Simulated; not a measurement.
# From LDA to G0W0: AgSbO3 (Fd-3m)

How far does one-shot GW move the LDA gap of AgSbO3 (Fd-3m)?

Main program and level: unnamed code; LDA, then G0W0 on it, plane waves, PAW.

In doubt: one-shot GW on d or f shells is unsure (step 3), so the values of those runs are not to be relied on.

**1. The structure**

The structure is cubic, space group Fd-3m (No. 227). The conventional cell has a = 10.244 Å, b = 10.244 Å, c = 10.244 Å, α = 90.00°, β = 90.00°, γ = 90.00°. Nearest to Ag lie 6 O at 2.56 Å. Nearest to Sb lie 6 O at 1.96 Å. Nearest to O lie 2 Sb at 1.96 Å and 2 Ag at 2.56 Å. Farther neighbours and most contacts between anions are not listed.

The cell and positions come from the Crystallography Open Database and are kept as given unless a step says otherwise. Spin-orbit coupling is left out unless a step names it. The default PAW set here is soft_2. Its files were made with PBE.

**2. Bands along the symmetry lines**

Levels along a band path and on the mesh show where this functional puts the band edges.

This step: DFT, LDA, plane waves, PAW.

input.yaml reads:

```yaml
crystal:
  lattice:
    - [0.0, 5.12212, 5.12212]
    - [5.12212, 0.0, 5.12212]
    - [5.12212, 5.12212, 0.0]
  atoms:
    - { symbol: Ag, position: [0.125, 0.125, 0.125] }
    - { symbol: Ag, position: [0.625, 0.125, 0.125] }
    - { symbol: Ag, position: [0.125, 0.125, 0.625] }
    - { symbol: Ag, position: [0.125, 0.625, 0.125] }
    - { symbol: Sb, position: [0.625, 0.625, 0.625] }
    - { symbol: Sb, position: [0.125, 0.625, 0.625] }
    - { symbol: Sb, position: [0.625, 0.625, 0.125] }
    - { symbol: Sb, position: [0.625, 0.125, 0.625] }
    - { symbol: O, position: [0.551006, 0.948994, 0.948994] }
    - { symbol: O, position: [0.698994, 0.301006, 0.698994] }
    - { symbol: O, position: [0.948994, 0.551006, 0.551006] }
    - { symbol: O, position: [0.301006, 0.698994, 0.301006] }
    - { symbol: O, position: [0.948994, 0.551006, 0.948994] }
    - { symbol: O, position: [0.698994, 0.698994, 0.301006] }
    - { symbol: O, position: [0.551006, 0.948994, 0.551006] }
    - { symbol: O, position: [0.301006, 0.301006, 0.698994] }
    - { symbol: O, position: [0.698994, 0.301006, 0.301006] }
    - { symbol: O, position: [0.948994, 0.948994, 0.551006] }
    - { symbol: O, position: [0.301006, 0.698994, 0.698994] }
    - { symbol: O, position: [0.551006, 0.551006, 0.948994] }
kpoints:
  mp_grid: { grid: [4, 4, 4] }
  band_path:
    path:
      - [[0.0, 0.0, 0.0], [0.5, 0.0, 0.5], [0.625, 0.25, 0.625]]
      - [[0.375, 0.375, 0.75], [0.0, 0.0, 0.0], [0.5, 0.5, 0.5], [0.5, 0.25, 0.75], [0.5, 0.0, 0.5]]
    npoints: 10
hamiltonian:
  xc: lda
scf:
  occupations: { method: fermi_dirac, width: 0.02 }
  n_extra_bands: 10
output:
  eigenvalues: true
```

The run is started by

```sh
$ dft run input.yaml --threads 24 --pin off --max-ram 82944MiB --backend cuda --events-out ev --progress --plain --runs-dir out --devices 1 --max-vram 78GiB
```

Numbers of over 12 decimals in the logs are rounded to 6 here.

Output:

```text
scf.n_extra_bands = 10 over 104 filled bands (N_el = 208.0): the run solves 114 bands
GPUs: using 1 of 1 available (devices: 1).
Engine: dft, aarch64-unknown-linux-gnu
Pseudopotentials: kind: paw
Pseudopotential: Ag, paw, valence charge 19, recommended cutoff 420 eV (normal), Ag.paw
Pseudopotential: Sb, paw, valence charge 15, recommended cutoff 420 eV (normal), Sb.paw
Pseudopotential: O, paw, valence charge 6, recommended cutoff 420 eV (normal), O.paw
Functional definition: SPW92
  exchange = slater_x
  correlation = pw_c
device memory: the entry about to start is reckoned to put 15.1 GiB on a device that reports 163.9 GiB free (of which the cap on the GPU budget leaves the run 78.0 GiB)
GPU FFT provider: cuFFT
GPU libraries: cuBLAS 13.8.1, cuFFT 12.4.0, cuSOLVER 12.3.2
GPU matrix products: emulated (plane waves: as basis.precision tells), large ones in fixed point in workspaces of 1.00 GiB
Crystal: 20 atoms, lattice volume = 268.769 Å³
Basis set: ecut = 420 eV, 5209 PW (Γ)
Bands: 114, of which v1, the nominal top of the filled ones, is band 104 counted from 1 (103 counted from 0)
Symmetry: 48 space group operations
Space group: Fd-3m (ITA 227), of the structure as read, at distance tolerance 6.5e-5 Å
k-points: 8 of 64
Non-local potential: Ag, projectors of the file, l = 0: 3, l = 1: 2, l = 2: 2, l = 3: 1
Non-local potential: Sb, projectors of the file, l = 0: 2, l = 1: 2, l = 2: 2, l = 3: 2
Non-local potential: O, projectors of the file, l = 0: 2, l = 1: 2, l = 2: 1
PAW form: soft (Blöchl's): semilocal exchange-correlation on the pseudo side does not see the compensation charge
PAW frozen core: Ag, regenerated for the run's functional, and the local potential with it (the file was generated under x = pbe(κ = 0.804, μ = 0.219515), c = pbe(β = 0.066725))
PAW frozen core: Sb, regenerated for the run's functional, and the local potential with it (the file was generated under x = pbe(κ = 0.804, μ = 0.219515), c = pbe(β = 0.066725))
PAW frozen core: O, regenerated for the run's functional, and the local potential with it (the file was generated under x = pbe(κ = 0.804, μ = 0.219515), c = pbe(β = 0.066725))
PAW one-centre angular grid: Ag, 590 points (default); XC on 64 Gauss nodes
PAW one-centre angular grid: Sb, 590 points (default); XC on 64 Gauss nodes
PAW one-centre angular grid: O, 110 points (default); XC on 64 Gauss nodes
Initial density: superposition of atomic densities (neutral atoms: chi_scale 0, normalization atom), corrected by the library's trained network
Initial wavefunctions: pseudopotential atomic-orbital guess
GPU buffer pool allocated for 125000 grid points (all kernels)
GPU transforms: local potential and band sums: pruned to the plane-wave sphere, on 50×50×50
Functional: x = slater, c = lda
SCF iter   1: F=—  HF=-61827.840292 eV  |F-HF|=—  |Δ(HF+E_count)|=         —  Δρ=1.72e-2  dr2=6.69e-1  ethr=1.77e-3  ⟨swp⟩=5.5  Hψ=3579  notcnv=0  defer=1
preconditioner: auto → Resta (q_TF=auto, 2.614 Å⁻¹)  ε∞=4.8  [insulator: Δε(μ)=0.229 eV  Ē_g=15.359 eV  σ=0.020 eV  W_gap=0.99  n_scr=64 (ndim 8)  ℏωp=30.0 eV  f_vac=0.075  D(μ)=0.04/eV (n_scr^D=0)  ε∞_Penn≈4.8]
SCF iter   2: F=—  HF=-61827.646930 eV  |F-HF|=—  |Δ(HF+E_count)|=   1.93e-1  Δρ=4.25e-3  dr2=2.32e-2  ethr=3.22e-4  ⟨swp⟩=2.0  Hψ=1575  notcnv=0  defer=17
SCF iter   3: F=—  HF=-61827.640122 eV  |F-HF|=—  |Δ(HF+E_count)|=   6.81e-3  Δρ=1.96e-3  dr2=5.67e-3  ethr=1.12e-5  ⟨swp⟩=2.4  Hψ=1566  notcnv=0  defer=17
SCF iter   4: F=—  HF=-61827.639107 eV  |F-HF|=—  |Δ(HF+E_count)|=   1.02e-3  Δρ=3.05e-4  dr2=2.02e-4  ethr=2.72e-6  ⟨swp⟩=3.0  Hψ=1918  notcnv=0  defer=17
SCF iter   5: F=—  HF=-61827.636831 eV  |F-HF|=—  |Δ(HF+E_count)|=   2.28e-3  Δρ=1.28e-4  dr2=3.52e-5  ethr=9.73e-8  ⟨swp⟩=2.0  Hψ=1215  notcnv=0  defer=17
SCF iter   6: F=—  HF=-61827.638767 eV  |F-HF|=—  |Δ(HF+E_count)|=   1.94e-3  Δρ=3.24e-5  dr2=3.58e-6  ethr=1.69e-8  ⟨swp⟩=2.0  Hψ=1695  notcnv=0  defer=17
SCF iter   7: F=—  HF=-61827.638767 eV  |F-HF|=—  |Δ(HF+E_count)|=   7.30e-7  Δρ=6.73e-6  dr2=1.54e-7  ethr=1.72e-9  ⟨swp⟩=2.0  Hψ=1116  notcnv=0  defer=17
SCF iter   8: F=-61827.638767 eV  HF=-61827.638767 eV  |F-HF|=1.01e-9  |Δ(HF+E_count)|=   5.47e-8  Δρ=1.12e-6  dr2=3.25e-9  ethr=4.81e-11  ⟨swp⟩=8.0  Hψ=2568  notcnv=0
SCF 1 converged in 8 iterations: F = -61827.638767 eV  dr2 = 3.25e-9
  greatest PAW one-centre occupation: 1.002 electrons in one spin orbital (limit 2), on the Ag atom at site 3 (counted from 0), in its partial waves of l = 0
device memory: the entry about to start is reckoned to put 16.4 GiB on a device that reports 163.8 GiB free (of which the cap on the GPU budget leaves the run 78.0 GiB)
NSCF: frozen V_eff on 62 k-points, pencils in batches of 32, up to order 504
SCF converged after 8 iterations
Free energy (F): -61827.638767 eV
Harris-Foulkes:  -61827.638767 eV  (|F-HF|=1.01e-9)
Internal energy: -61827.638762 eV  (E = F + TS)
E sigma→0 (E₀):  -61827.638765 eV
Entropy (-TS):   -0.000006 eV (-0.000 meV/atom)
Fermi energy:    9.564392 eV
--- Per-component energies (eV) ---
  E_band       = -1941.941185
  E_kinetic    = 5053.573560
  E_local      = -20915.870170  (includes V_loc(G=0)·N_el)
  E_nonlocal   = 2470.743949
  E_hartree    = 9024.052901
  E_xc         = -2142.377789
  E_vxc        = -2430.312179  (∫ρ·V_xc dr)
  E_paw        = -34610.405866  (= ΣΔE_a)
  E_vpaw       = -4168.210094  (= ΣTr[D̂ρ^β])
  E_aug_tail   = 0.031483  (compensation charges beyond the density's cutoff)
  E_ewald      = -20713.684410
  E_core_change = 6.297582  (= ΣΔE_core)
  E_smearing   = -0.000006  (= −TS)
  E_closure    = -0.000000  (closes the sum)
  Σ components = -61827.638767   (vs F -61827.638767, Δ=0.00e0)
--- Band table (eV; the first three rows and the last of 8) ---
  k-point 0: bands = [... 100 lower, 9.2468, 9.3534, 9.3534, 9.3534, 9.7192, 12.0893, 12.2214, 14.4458, ... 6 higher]
  k-point 1: bands = [... 100 lower, 9.2206, 9.2790, 9.2790, 9.3508, 10.5986, 12.2840, 12.4549, 13.9976, ... 6 higher]
  k-point 2: bands = [... 100 lower, 9.2045, 9.2460, 9.2460, 9.3487, 11.8377, 12.0356, 12.7293, 13.5567, ... 6 higher]
  k-point 7: bands = [... 100 lower, 9.0934, 9.0934, 9.0995, 9.0995, 12.3512, 12.3512, 12.9793, 12.9793, ... 6 higher]
```

Elapsed: 2.6 s, on 1 × NVIDIA GB200 (shared by 2 runs) with 24 threads of Arm Neoverse V2, shared host; peak memory 1.2 GiB; 4.8 s of CPU time.

Reading the cycles: dr2 is the Hartree energy of the density residual (eV), the measure of convergence; HF is the Harris–Foulkes estimate of the energy, which meets the free energy F at convergence.

Numbers from this step:

| Property | Result |
| --- | --- |
| filled bands | 104 |
| gap | 0.3658 eV |
| valence top at | Γ |
| conduction bottom at | Γ |
| least direct gap | 0.3658 eV |

Over mesh and path the gap is 0.366 eV, direct, at k = Γ.

Electronic bands along the path, in eV, zero at the top of the highest nominally filled band:

```csv
point,band 101,band 102,band 103,band 104,band 105,band 106,band 107,band 108
Γ,-0.11,0.00,0.00,0.00,0.37,2.74,2.87,5.09
halfway,-0.10,-0.10,-0.08,-0.05,1.43,3.01,3.17,4.67
X,-0.19,-0.19,-0.05,-0.05,2.83,2.83,3.69,3.69
halfway,-0.26,-0.20,-0.10,-0.06,2.87,2.88,3.61,3.74
U,-0.44,-0.32,-0.14,-0.06,2.94,2.95,3.40,3.90
jump to K,-0.44,-0.32,-0.14,-0.06,2.94,2.95,3.40,3.90
halfway,-0.17,-0.11,-0.07,-0.05,1.56,2.99,3.20,4.65
Γ,-0.11,0.00,0.00,0.00,0.37,2.74,2.87,5.09
halfway,-0.13,-0.07,-0.07,0.00,1.25,2.93,3.10,4.64
L,-0.15,-0.11,-0.11,0.00,2.48,2.68,3.38,4.20
halfway,-0.28,-0.16,-0.12,-0.10,2.76,2.78,3.39,4.14
W,-0.26,-0.26,-0.25,-0.25,3.00,3.00,3.63,3.63
halfway,-0.26,-0.26,-0.11,-0.11,2.91,2.91,3.66,3.66
X,-0.19,-0.19,-0.05,-0.05,2.83,2.83,3.69,3.69
```

**3. The quasiparticle correction**

G0W0 replaces the xc potential by a self-energy built once from the orbitals of the start. Levels are corrected in the window of bands that the input names, at points of the mesh.

This step: G0W0 on LDA, plane waves, PAW.

input.yaml, as its differences from that of step 2:

```diff
@@ -27,8 +27,3 @@
 kpoints:
-  mp_grid: { grid: [4, 4, 4] }
-  band_path:
-    path:
-      - [[0.0, 0.0, 0.0], [0.5, 0.0, 0.5], [0.625, 0.25, 0.625]]
-      - [[0.375, 0.375, 0.75], [0.0, 0.0, 0.0], [0.5, 0.5, 0.5], [0.5, 0.25, 0.75], [0.5, 0.0, 0.5]]
-    npoints: 10
+  mp_grid: { grid: [2, 2, 2] }
 hamiltonian:
@@ -36,5 +31,8 @@
 scf:
-  occupations: { method: fermi_dirac, width: 0.02 }
-  n_extra_bands: 10
-output:
-  eigenvalues: true
+  occupations: { method: fixed }
+gw:
+  n_empty_bands: 904
+  ecut_chi: 130.0
+  qp_bands: [v4, c4]
+  qp_kpoints: band_edges
+  screening: { model: contour_deformation }
```

Output:

```text
GPUs: using 1 of 1 available (devices: 1).
[...]
Crystal: 20 atoms, lattice volume = 268.769 Å³
Basis set: ecut = 420 eV, 5209 PW (Γ)
Bands: 125, of which v1, the nominal top of the filled ones, is band 104 counted from 1 (103 counted from 0)
Symmetry: 48 space group operations
[...]
k-points: 3 of 8
[...]
SCF iter   1: F=—  HF=-61827.770398 eV  |F-HF|=—  |Δ(HF+E_count)|=         —  Δρ=1.69e-2  dr2=6.41e-1  ethr=1.77e-3  ⟨swp⟩=4.0  Hψ=1318  notcnv=0  defer=57
[...]
SCF iter   8: F=-61827.577334 eV  HF=-61827.577334 eV  |F-HF|=2.47e-10  |Δ(HF+E_count)|=   3.13e-8  Δρ=1.19e-6  dr2=3.58e-9  ethr=4.81e-11  ⟨swp⟩=11.3  Hψ=1479  notcnv=0
SCF 1 converged in 8 iterations: F = -61827.577334 eV  dr2 = 3.58e-9
[...]
NSCF: frozen V_eff on 3 k-points
[...]
SCF converged after 8 iterations
[...]
--- G₀W₀: contour deformation, 8 samples at zero and on the imaginary axis and 2 off it, 8 q-points, 904 empty bands' worth ---
  eigenvalues of the whole cell's RPA ε∞ on this k-mesh (on a slab, of 1 + 4πα/V) = 5.1243, 5.1243, 5.1243; static W/v taken at q = 0 is 0.195149
  gw.qp_kpoints: band_edges: 3 of 3 stored k-points solved, in 1 pass; an edge of the gap read off the rows below is read off those points alone
    ik  band        ε_KS         Σx   Σc(E_QP)       V_xc       Z   E_QP_lin       E_QP  E_QP is
     0   101      9.2500   -32.4237     5.0079   -26.7111  0.7344     8.5300     8.5452  root
     0   102      9.3574   -32.0031     5.2187   -26.0744  0.7342     8.6330     8.6474  root
     0   103      9.3574   -32.0031     5.2187   -26.0744  0.7342     8.6330     8.6474  root
     0   104      9.3574   -32.0031     5.2187   -26.0744  0.7342     8.6330     8.6474  root
     0   105      9.7209   -14.6273    -3.4143   -18.9446  0.7952    10.6341    10.6239  root
     0   106     12.0854    -4.8603    -3.8999    -9.2958  0.8116    12.6262    12.6210  root
     0   107     12.2230   -13.3232    -4.0187   -18.4614  0.7875    13.3670    13.3425  root
     0   108     14.4469   -11.0926    -4.9184   -17.1663  0.7749    15.6424    15.6023  root
     1   101      9.2078   -32.2095     5.0379   -26.4727  0.7337     8.4937     8.5090  root
     1   102      9.2493   -32.4641     5.1425   -26.5941  0.7334     8.5050     8.5217  root
     1   103      9.2493   -32.4641     5.1425   -26.5941  0.7334     8.5050     8.5217  root
     1   104      9.3529   -31.6999     5.1816   -25.8316  0.7342     8.6530     8.6663  root
     1   105     11.8397   -12.8380    -3.7118   -17.5138  0.7870    12.8200    12.8036  root
     1   106     12.0369   -13.6708    -3.3474   -17.8919  0.7781    12.9245    12.9107  root
     1   107     12.7303   -12.2500    -3.9687   -17.2589  0.7834    13.7925    13.7706  root
     1   108     13.5611   -15.2698    -4.4022   -21.0596  0.7744    14.9951    14.9487  root
     2   101      9.1709   -31.5938     5.1058   -25.7998  0.7323     8.4680     8.4828  root
     2   102      9.1709   -31.5938     5.1058   -25.7998  0.7323     8.4680     8.4828  root
     2   103      9.3027   -32.1796     5.1032   -26.3786  0.7343     8.5910     8.6050  root
     2   104      9.3027   -32.1796     5.1032   -26.3786  0.7343     8.5910     8.6050  root
     2   105     12.1894   -12.9705    -3.5723   -17.4508  0.7810    13.1131    13.0974  root
     2   106     12.1894   -12.9705    -3.5723   -17.4508  0.7810    13.1131    13.0974  root
     2   107     13.0422   -14.5674    -4.2252   -20.0717  0.7784    14.3568    14.3212  root
     2   108     13.0422   -14.5674    -4.2252   -20.0717  0.7784    14.3568    14.3212  root
```

Wall time 5.3 s (1 × NVIDIA GB200 (shared by 2 runs) with 24 threads); peak memory 1.9 GiB.

Numbers from this step:

| Property | Result |
| --- | --- |
| bands summed | 1008 |
| RPA ε∞ on this mesh (eigenvalues) | 5.124, 5.124, 5.124 |
| plane waves in the screening matrix | 893 |
| q-points in the mesh | 8 |
| G0W0 gap over the corrected points | 1.958 eV |
| k of the valence top | 0, 0, -0.5 |
| k of the conduction bottom | 0, 0, 0 |
| starting gap on the mesh | 0.3636 eV |
| Z at the valence top | 0.7342 |
| Z at the conduction bottom | 0.7952 |
| least direct G0W0 gap over the corrected points | 1.977 eV |

Over all 3 irreducible mesh points the G0W0 gap is 1.958 eV, from k = (0.000, 0.000, -0.500) to k = Γ. The LDA gap of this run on the mesh is 0.364 eV. Other states bound it: the two that bound the G0W0 gap lie 0.368 eV apart in LDA, so state for state the correction is 1.958 − 0.368 = +1.590 eV, while gap against gap it is 1.958 − 0.364 = +1.594 eV. The start of this run differs from the step before in mesh (4×4×4 and 2×2×2).

Labels follow the order of the start: v1 is the top filled band, c1 the lowest empty one; levels that stay degenerate share a row, the window can cut a multiplet, doubted levels are not marked in this list, bands outside the window were not corrected, and the list may be a part of the corrected levels. The levels before and after the correction (eV, zero at the valence-band top of each column):

```csv
,conduction bottom,valence top
Kohn-Sham,0.36,0.00
G0W0,1.96,0.00
```

```csv
,level,occupation,energy (eV)
Kohn-Sham,Γ v3-v1,2,0.000
Kohn-Sham,Γ c1,0,0.364
Kohn-Sham,Γ c2,0,2.728
Kohn-Sham,Γ c3,0,2.866
Kohn-Sham,(0 0 -0.5) v3-v2,2,-0.108
Kohn-Sham,(0 0 -0.5) v1,2,-0.004
Kohn-Sham,(0 0 -0.5) c1,0,2.482
Kohn-Sham,(0 0 -0.5) c2,0,2.680
Kohn-Sham,(0 0 -0.5) c3,0,3.373
G0W0,Γ v3-v1,2,-0.019
G0W0,Γ c1,0,1.958
G0W0,Γ c2,0,3.955
G0W0,Γ c3,0,4.676
G0W0,(0 0 -0.5) v3-v2,2,-0.145
G0W0,(0 0 -0.5) v1,2,0.000
G0W0,(0 0 -0.5) c1,0,4.137
G0W0,(0 0 -0.5) c2,0,4.244
G0W0,(0 0 -0.5) c3,0,5.104
```

The parts of the quasiparticle energy for the two states that bound the G0W0 gap, in eV on the run's own scale (QP = start + Σx + Σc − Vxc, with Σc at the quasiparticle energy):

```csv
edge,k,band,start,Σx,Σc,Vxc,Z,QP
valence top,"(0.000, 0.000, -0.500)",104,9.353,−31.700,5.182,−25.832,0.734,8.666
conduction bottom,Γ,105,9.721,−14.627,−3.414,−18.945,0.795,10.624
```

(Part 1 of 2 ends here.)

[Paths, hosts, dates, memory and timing lines, banners, echoed tables and standing remarks are left out of the program output.]

[Logs are printed without paths, hosts, clocks, repeated set-up lines and the standing remarks that a program may print on its own settings, such as how far it seeks lower states.]

[Runs of the session that timed out or met a known fault of the program may be left out.]

[Cells called generated may have been cut or substituted from an entry of the Crystallography Open Database or the Materials Project.]

[Hosts, paths, dates, database ids (printed as entryN), source tags and the programs' standing remarks are cut or masked in the printed files.]

[Where an RPA ε∞ is given, it is that of the G0W0 mesh and is not shown converged in it. Names of k-points follow the symmetry that the program found, which can be lower than the space group named. Band edges on a path are those of the sampled points; other points can move an edge, and change direct to indirect where valleys lie close.]

[Hybrid gaps are those of their k-mesh and are not shown converged in it.]
